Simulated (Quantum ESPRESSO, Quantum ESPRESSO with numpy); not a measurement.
Records of electronic-structure calculations.

```json
{"subject": "Carriers in SnO2", "lattice_ang": [[0.0, 4.4484, 4.4484], [4.4484, 0.0, 4.4484], [4.4484, 4.4484, 0.0]], "atoms": [["Sn", 0.125, 0.125, 0.625], ["Sn", 0.625, 0.125, 0.125], ["Sn", 0.125, 0.625, 0.125], ["Sn", 0.125, 0.125, 0.125], ["O", 0.8899, 0.8899, 0.8899], ["O", 0.8899, 0.3304, 0.8899], ["O", 0.8899, 0.8899, 0.3304], ["O", 0.3304, 0.8899, 0.8899], ["O", 0.9196, 0.3601, 0.3601], ["O", 0.3601, 0.3601, 0.9196], ["O", 0.3601, 0.9196, 0.3601], ["O", 0.3601, 0.3601, 0.3601]], "method": "DFT PBEsol, scalar-relativistic, plane waves, GBRV ultrasoft pseudopotentials", "program": "Quantum ESPRESSO 7.5 and Quantum ESPRESSO with numpy post-processing", "settings_of_one_run": "cutoff 45 Ry, 6×6×6 k-mesh, fixed occupations, SCF threshold 1.00e-11 Ry", "cost": "6 runs, 15 min in all on 4 MPI ranks of Arm Neoverse V2, shared host (the runs of this entry)", "notes": "The valence top is 3-fold degenerate, so holes have several branches whose masses depend on direction. Spin–orbit coupling, left out here, would split a branch off, which lowers the hole density of states and the p-type Seebeck coefficient. Semilocal functionals usually give gaps that are too small, and light masses that are too light along with them. Spin–orbit coupling is left out, which can shift and split bands of the heavier elements.", "results": {"gap": "2.079 eV, direct", "valence_band_maximum": "Γ", "conduction_band_minimum": "Γ", "electron_masses_m": "0.325, 0.325, 0.325", "hole_masses_along_100_from_the_top_branch_down_m": "13.7, 13.7, 1.29", "hole_masses_along_111_from_the_top_branch_down_m": "4.06, 4.06, 2.33", "seebeck_coefficient_at_300_k_n_type_1e19_cm_minus3_x_y_z": "-164, -164, -164 µV/K", "seebeck_coefficient_at_300_k_p_type_1e19_cm_minus3_x_y_z": "644, 644, 644 µV/K"}}
```

[Launcher and loader lines and one remark on files are left out of these logs.]

[Logs are printed without paths, hosts, clocks, repeated set-up lines and the standing remarks that a program may print on its own settings, such as how far it seeks lower states.]

[Hosts, paths, dates, database ids (printed as entryN), source tags and the programs' standing remarks are cut or masked in the printed files.]
